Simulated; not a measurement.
## HfO2 (P2_1/c):H_i (bond centre, by O), thermodynamic levels from a 24-atom cell

Charge states of H_i (bond centre, by O) in HfO2 (P2_1/c), set against the band edges. Model: a cell of 24 host atoms with 1 H put in.

Calculated with an electronic-structure code; place-levels on PBEsol runs: charge-transition levels and formation energies with image-charge correction and potential alignment at the atomic sites; PAW set soft_1.

Most raw output is cut from this account.

**1. Set-up**

The cell holds 25 atoms: 8 Hf, 16 O and 1 H. Its edges and angles: a = 7.389 Å, b = 6.692 Å, c = 7.265 Å, α = 63.8°, β = 65.4°, γ = 61.9°. It derives from HfO2 (space group P2_1/c). Nearest the centre at fractional (0.959, 0.197, 0.440): H25 at 0.00 Å, O14 at 1.07 Å, Hf5 at 1.07 Å, O9 at 2.16 Å, O11 at 2.19 Å, O18 at 2.28 Å, Hf8 at 2.65 Å, O19 at 2.71 Å.

Known beforehand: the electronic dielectric constant, principal values (4.69, 5.07, 5.10), and the static one, principal values (14.94, 18.84, 20.97), from a response run on this crystal (DFPT, PBEsol) at that run's own cell.

The cell's shortest repeat is 6.7 Å.

**2. Charge states**

A transition level is the Fermi level at which two charge states cost the same, so each charge needs its own total energy, at its own relaxed structure.

Each atom starts 0.03 Å or so off its site in a random direction. Forces are taken at one point at (¼, ¼, ¼). The cell holds 1 electron more than the neutral one, with a uniform background that keeps it neutral on the whole.

The sampling was tested on the host first: at the k-points planned (1x1x1 shifted 0.25 0.25 0.25) its energy lies 0.008 eV an atom from the dense-mesh value, under the bound of 0.02 eV set for this test; that bounds the host's error, not the defect's.

One of the inputs; charge, spin and start change from state to state.

Input file qm1.relax/input.yaml:

```yaml
crystal:
  lattice:
    - [-0.87817715, 5.17753054, 5.19733711]
    - [4.21788499, 0.0, 5.19568874]
    - [5.09606214, 5.17753054, -0.00164837]
  atoms:
    - { symbol: Hf, position: [0.44402726, 0.2641598, 0.01299482] }
    - { symbol: Hf, position: [0.94402726, 0.7641598, 0.51299482] }
    - { symbol: Hf, position: [0.01299482, 0.77881812, 0.94402726] }
    - { symbol: Hf, position: [0.51299482, 0.27881812, 0.44402726] }
    - { symbol: Hf, position: [0.05597274, 0.2358402, 0.48700518] }
    - { symbol: Hf, position: [0.55597274, 0.7358402, 0.98700518] }
    - { symbol: Hf, position: [0.48700518, 0.72118188, 0.55597274] }
    - { symbol: Hf, position: [0.98700518, 0.22118188, 0.05597274] }
    - { symbol: O, position: [0.13734335, 0.84267849, 0.60445325] }
    - { symbol: O, position: [0.63734335, 0.34267849, 0.10445325] }
    - { symbol: O, position: [0.10445325, 0.41552491, 0.13734335] }
    - { symbol: O, position: [0.60445325, 0.91552491, 0.63734335] }
    - { symbol: O, position: [0.36265665, 0.65732151, 0.89554675] }
    - { symbol: O, position: [0.86265665, 0.15732151, 0.39554675] }
    - { symbol: O, position: [0.39554675, 0.08447509, 0.36265665] }
    - { symbol: O, position: [0.89554675, 0.58447509, 0.86265665] }
    - { symbol: O, position: [0.30347664, 0.03730579, 0.03398928] }
    - { symbol: O, position: [0.80347664, 0.53730579, 0.53398928] }
    - { symbol: O, position: [0.03398928, 0.12522829, 0.80347664] }
    - { symbol: O, position: [0.53398928, 0.62522829, 0.30347664] }
    - { symbol: O, position: [0.19652336, 0.46269421, 0.46601072] }
    - { symbol: O, position: [0.69652336, 0.96269421, 0.96601072] }
    - { symbol: O, position: [0.46601072, 0.37477171, 0.69652336] }
    - { symbol: O, position: [0.96601072, 0.87477171, 0.19652336] }
  supercell: [1, 1, 1]
  defects:
    - { interstitial: { symbol: H, position: [0.959264, 0.197493, 0.44044] } }
total_charge: -1
basis:
  ecutwfc: 420
  xc_grid: 2
hamiltonian:
  xc: pbesol
  pseudopotentials: { kind: paw, paw: { folder: soft_1 }, xc_functional: pbe }
kpoints:
  mp_grid: { grid: [1, 1, 1], shift: [0.25, 0.25, 0.25] }
scf:
  occupations: { method: fixed }
  max_iter: 100
output:
  forces: true
  charged_corrections:
    epsilon: [[5.04, 0.0, 0.14], [0.0, 5.07, 0.0], [0.14, 0.0, 4.75]]
    static_epsilon: [[20.65, 0.0, 1.35], [0.0, 18.84, 0.0], [1.35, 0.0, 15.26]]
relax:
  f_tol: 0.03
  max_steps: 80
  random_displacement: { amplitude: 0.03, seed: 8300 }
checkpoint:
  write: "../qm1.relax.run"
  compress: false
  write_wavefunctions: true
  write_every: 100000
```

Run with:

```sh
> dft run input.yaml --threads 4 --pin off --max-ram 15073MiB --backend cpu --events-out ev --progress --plain --runs-dir out
```

The relaxed structure is kept and the sampling changed to a 2×2×2 shifted mesh.

The run of this state that the levels use, under PBEsol:

Input file qm1.point/input.yaml:

```yaml
crystal:
  checkpoint: "../qm1.relax.run"
  host: checkpoint
total_charge: -1
basis:
  ecutwfc: 420
  xc_grid: 2
hamiltonian:
  xc: pbesol
  pseudopotentials: { kind: paw, paw: { folder: soft_1 }, xc_functional: pbe }
kpoints:
  mp_grid: { grid: [2, 2, 2], shift: [0.5, 0.5, 0.5] }
scf:
  occupations: { method: fermi_dirac, width: 0.01 }
  max_iter: 100
output:
  forces: true
  eigenvalues: true
  charged_corrections:
    epsilon: [[5.04, 0.0, 0.14], [0.0, 5.07, 0.0], [0.14, 0.0, 4.75]]
    static_epsilon: [[20.65, 0.0, 1.35], [0.0, 18.84, 0.0], [1.35, 0.0, 15.26]]
    defect_position: [0.959264, 0.197493, 0.44044]
  eigenstates: { localisation: true }
  populations: true
  band_densities: [{ bands: [v1, v1] }, { bands: [c1, c1] }]
  write_density: true
  write_potential: true
  volumetric_format: npy
checkpoint:
  read: "../qm1.relax.run"
  write: "../qm1.point.run"
  compress: false
  write_wavefunctions: false
  write_every: 100000
```

Relaxations under PBEsol at one point at (¼, ¼, ¼); times on 4 threads of Arm Neoverse V2, shared host:

```tsv
charge	moment (μB)	occupations	outcome	steps	largest displacement against the far atoms (Å)	time
−1	0	fixed	converged	20	1.71	40 s
0	1	fixed	converged	24	2.15	87 s
+1	0	fixed	converged	28	2.17	53 s
```

Single points under PBEsol at a 2×2×2 shifted mesh; times on 4 threads of Arm Neoverse V2, shared host:

```tsv
charge	moment (μB)	occupations	outcome	time
−1	0	fermi-dirac	converged	11 s
0	1	fermi-dirac	converged	26 s
+1	0	fermi-dirac	converged	11 s
```

Distances (Å) from H25 to the nearest atoms after relaxation with PBEsol:

```tsv
charge	moment (μB)	1.	2.	3.	4.	5.	6.
−1	0	Hf 1.92	Hf 2.00	O 2.07	O 2.16	O 2.22	O 2.24
0	1	O 1.00	O 1.87	O 2.15	Hf 2.35	O 2.39	Hf 2.60
+1	0	O 0.99	O 1.92	O 2.17	Hf 2.37	O 2.38	Hf 2.60
```

**3. Placing the levels, PBEsol, a 2×2×2 shifted mesh**

A charged cell interacts with its images and the background, and its potential has another zero than the host's. place-levels removes the first by a point-charge model, screened by the static dielectric constant since the ions have relaxed around the charge, and the second by comparing potentials at atoms far from the defect.

The host is a run of the defect-free crystal in the same cutoffs, grids and k-points, so that basis and sampling errors cancel in part in the differences. Its band edges come from a run of the primitive cell that searches the zone for them. Chemical potentials are energies per atom of H (H2 molecule), run with the same functional and cutoff.

Input file levels.point.yaml:

```yaml
host:
  run: host.point.run
  levels_from: { run: edges.point.run }
states: [qm1.point.run, q0_M1.point.run, qp1.point.run]
geometry_from:
  qm1.point.run: qm1.relax.run
  q0_M1.point.run: q0_M1.relax.run
  qp1.point.run: qp1.relax.run
  host.point.run: host.relax.run
chemical_potentials:
  H:
    energy: -15.609228
    dataset: "<sha256 of the dataset>"
epsilon:
  - [5.04, 0.0, 0.14]
  - [0.0, 5.07, 0.0]
  - [0.14, 0.0, 4.75]
static_epsilon:
  - [20.65, 0.0, 1.35]
  - [0.0, 18.84, 0.0]
  - [1.35, 0.0, 15.26]
vertical:
  - { from: qm1.point.run, to: qm1.point_neutral.run }
  - { from: qp1.point.run, to: qp1.point_neutral.run }
```

Run with:

```sh
> dft place-levels levels.point.yaml -- --threads 4 --pin off --max-ram 15073MiB
```

Elapsed: 0.23 s, on 4 threads of Arm Neoverse V2, shared host.

Under PBEsol the gap is 4.07 eV, (+1/0) 4.21 (outside the gap), (0/−1) 1.83 eV; the steps are inverted, so the lowest state changes at (+1/−1) 3.02 eV.

Levels between the charges placed, in eV above the valence top:

```tsv
	gap (eV)	(+1/0)	(0/−1)
PBEsol	4.07	4.21	1.83
```

Corrections by state:

```tsv
charge	moment (μB)	image terms and alignment (eV)	band filling (eV)	ε used	over the lowest of its charge, as the program ranks them, band filling apart (eV)
+1	0.0	0.198	-	principal values (14.94, 18.84, 20.97)	0.000
0	1.0	0.000	-	-	0.000
−1	0.0	0.022	-	principal values (14.94, 18.84, 20.97)	0.000
```

The charged structures listed were also run neutral, and place-levels reads from each pair, by the potential or the spins, how wide the charge is by which they differ; that can be the carrier of either run.

```tsv
charge	rms radius (Å)	spread where it is widest against the cell (Å)	wide from (Å)	reading
+1	3.9	2.46	1.09	wide
−1	1.9	1.35	1.09	wide
```

The neutral runs of these pairs need not share the spin of the lowest neutral state, and very wide values only mean spread over the cell.

From the program's caveats on the states, each cut to its opening words:

- charge +1: it parts from the run at its places by a charge that spreads by about 2.5 Å along one vector (1.1 Å or more is wide), by its potential at epsilon [[5.04, 0, [...]
- charge +1: its alignment with the host at atomic sites is doubtful: a part of the defect, H at [0.7385, 0.5298, 0.3144], stands 2.11 Å off the defect's place or the [...]
- charge +1: its alignment with the host at atomic sites is doubtful: the mean over the far sites moves by +0.1868 eV from their farther parts to their nearer, more than [...]
- charge +1: the far atoms show a dipole or second moment of the defect's charge, for which the correction takes or leaves out 0.093 eV: further moments aren't read, and [...]
- charge +1: its displacements don't fall off away from the defect: farther atoms stand 0.03 Å off the host's places
- charge 0 (1 μB): its alignment with the host at atomic sites is doubtful: a part of the defect, H at [0.7363, 0.5250, 0.3254], stands 2.08 Å off the defect's place or the [...]
- charge 0 (1 μB): its alignment with the host at atomic sites is doubtful: the mean over the far sites moves by +0.1701 eV from their farther parts to their nearer, more than [...]
- charge −1: it parts from the run at its places by a charge that spreads by about 1.4 Å along one vector (1.1 Å or more is wide), by its potential at epsilon [[5.04, 0, [...]
- charge −1: its alignment with the host at atomic sites is doubtful: the mean over the far sites moves by +0.0895 eV from their farther parts to their nearer, more than [...]

The host's formation energy from the elements is -3.555 eV per atom; it sets how far the chemical potentials can move.

Limit set by the element alone; other compounds of these elements are not counted. Chemical potentials from the elements' reference states: Hf 0.00 eV, O -5.33 eV, H 0.00 eV. Formation energies (Hf-rich), with the Fermi level at the valence top and at the conduction bottom (gap 4.07 eV):

```tsv
charge	at valence top (eV)	at conduction bottom (eV)	correction included (eV)
+1	-1.83	2.24	0.20
0	2.38	2.38	0.00
−1	4.22	0.15	0.02
```

Fermi level (eV), lowest formation energy (eV) and a bar from the least value:
```
     0.00      -1.83 
     0.37      -1.46 ####
     0.74      -1.09 #######
     1.11      -0.72 ###########
     1.48      -0.35 ###############
     1.85       0.02 ###################
     2.22       0.39 #######################
     2.59       0.76 ##########################
     2.96       1.13 ##############################
     3.33       0.89 ############################
     3.70       0.52 ########################
     4.07       0.15 ####################
```

Limit set by the element alone; other compounds of these elements are not counted. Chemical potentials from the elements' reference states: O 0.00 eV, Hf -10.67 eV, H 0.00 eV. Formation energies (O-rich), with the Fermi level at the valence top and at the conduction bottom (gap 4.07 eV):

```tsv
charge	at valence top (eV)	at conduction bottom (eV)	correction included (eV)
+1	-1.83	2.24	0.20
0	2.38	2.38	0.00
−1	4.22	0.15	0.02
```

```tsv
Fermi level (eV)	lowest formation energy (eV)
0.00	-1.83
0.37	-1.46
0.74	-1.09
1.11	-0.72
1.48	-0.35
1.85	0.02
2.22	0.39
2.59	0.76
2.96	1.13
3.33	0.89
3.70	0.52
4.07	0.15
```

**4. Effect of the sampling**

The relaxations' own energies give the levels at their sampling, for comparison.

Input file levels.relax_mesh.yaml:

```yaml
host:
  run: host.relax.run
  levels_from: { run: edges.relax.run }
states: [qm1.relax.run, q0_M1.relax.run, qp1.relax.run]
chemical_potentials:
  H:
    energy: -15.609228
    dataset: "<sha256 of the dataset>"
```

Run with:

```sh
> dft place-levels levels.relax_mesh.yaml -- --threads 4 --pin off --max-ram 15073MiB
```

The job ended after 0.1 s (4 threads).

Levels between neighbouring charges, in eV above the valence top:

```tsv
	gap (eV)	(+1/0)	(0/−1)
one point at (¼, ¼, ¼)	4.07	4.25	1.85
a 2×2×2 shifted mesh	4.07	4.21	1.83
```

Going from one point at (¼, ¼, ¼) to a 2×2×2 shifted mesh moves the levels that carry no band-filling term by up to 0.04 eV and formation energies against the elements by up to 0.05 eV.

**5. Placing the levels, PBEsol, k-mesh 1x1x1 Gamma**

The energy is taken again at the zone centre alone, on the same structure.

Input file qm1.s0/input.yaml:

```yaml
crystal:
  checkpoint: "../qm1.relax.run"
  host: checkpoint
total_charge: -1
basis:
  ecutwfc: 420
  xc_grid: 2
hamiltonian:
  xc: pbesol
  pseudopotentials: { kind: paw, paw: { folder: soft_1 }, xc_functional: pbe }
kpoints:
  mp_grid: { grid: [1, 1, 1] }
scf:
  occupations: { method: fermi_dirac, width: 0.01 }
  max_iter: 100
output:
  forces: true
  eigenvalues: true
  charged_corrections:
    epsilon: [[5.04, 0.0, 0.14], [0.0, 5.07, 0.0], [0.14, 0.0, 4.75]]
    static_epsilon: [[20.65, 0.0, 1.35], [0.0, 18.84, 0.0], [1.35, 0.0, 15.26]]
    defect_position: [0.959264, 0.197493, 0.44044]
checkpoint:
  read: "../qm1.relax.run"
  write: "../qm1.s0.run"
  compress: false
  write_wavefunctions: false
  write_every: 100000
```

It took 1.9 s on 4 threads; peak memory 0.54 GiB.

Input file levels.s0.yaml:

```yaml
host:
  run: host.s0.run
  levels_from: { run: edges.s0.run }
states: [qm1.s0.run, q0_M1.s0.run, qp1.s0.run]
geometry_from:
  qm1.s0.run: qm1.relax.run
  q0_M1.s0.run: q0_M1.relax.run
  qp1.s0.run: qp1.relax.run
  host.s0.run: host.relax.run
chemical_potentials:
  H:
    energy: -15.609228
    dataset: "<sha256 of the dataset>"
```

Run with:

```sh
> dft place-levels levels.s0.yaml -- --threads 4 --pin off --max-ram 15073MiB
```

The job ended after 0.15 s (4 threads).

Under PBEsol the gap is 4.07 eV, (+1/0) 4.44 (outside the gap) (with band filling), (0/−1) 1.55 (with band filling) eV; the steps are inverted, so the lowest state changes at (+1/−1) 2.99 eV.

**6. place-levels, PBEsol, k-mesh 1x1x1 quarter point**

The energy is taken again at one point at (¼, ¼, ¼), on the same structure.

qm1.s1/input.yaml, as its differences from qm1.s0/input.yaml of step 5:

```diff
@@ -11,5 +11,5 @@
 kpoints:
-  mp_grid: { grid: [1, 1, 1] }
+  mp_grid: { grid: [1, 1, 1], shift: [0.25, 0.25, 0.25] }
 scf:
-  occupations: { method: fermi_dirac, width: 0.01 }
+  occupations: { method: fixed }
   max_iter: 100
@@ -24,3 +24,3 @@
   read: "../qm1.relax.run"
-  write: "../qm1.s0.run"
+  write: "../qm1.s1.run"
   compress: false
```

Run time: 1.8 s. Hardware: 4 threads; peak memory 0.63 GiB.

Input file levels.s1.yaml:

```yaml
host:
  run: host.s1.run
  levels_from: { run: edges.s1.run }
states: [qm1.s1.run, q0_M1.s1.run, qp1.s1.run]
geometry_from:
  qm1.s1.run: qm1.relax.run
  q0_M1.s1.run: q0_M1.relax.run
  qp1.s1.run: qp1.relax.run
  host.s1.run: host.relax.run
chemical_potentials:
  H:
    energy: -15.609228
    dataset: "<sha256 of the dataset>"
```

Run with:

```sh
> dft place-levels levels.s1.yaml -- --threads 4 --pin off --max-ram 15073MiB
```

The job ended after 0.15 s (4 threads).

Under PBEsol the gap is 4.07 eV, (+1/0) 4.25 (outside the gap), (0/−1) 1.85 eV; the steps are inverted, so the lowest state changes at (+1/−1) 3.05 eV; the stage before (PBEsol, at other k-points) gave a gap of 4.07 eV and levels within 0.30 eV of these.

[end of part 1 of 2]

[Logs are printed without paths, hosts, clocks, repeated set-up lines and the standing remarks that a program may print on its own settings, such as how far it seeks lower states.]

[Hosts, paths, dates, database ids (printed as entryN), source tags and the programs' standing remarks are cut or masked in the printed files.]

[Where a table of states has a column of steps, it counts the stored structures, which are thinned; the runs took as many ionic steps or more.]

[A defect's name tells the site on which it was built; relaxed atoms can leave that site.]

[For some hosts the program warned that the k-mesh of the response run may be too coarse for force constants and the static dielectric constant; such warnings are not shown here.]
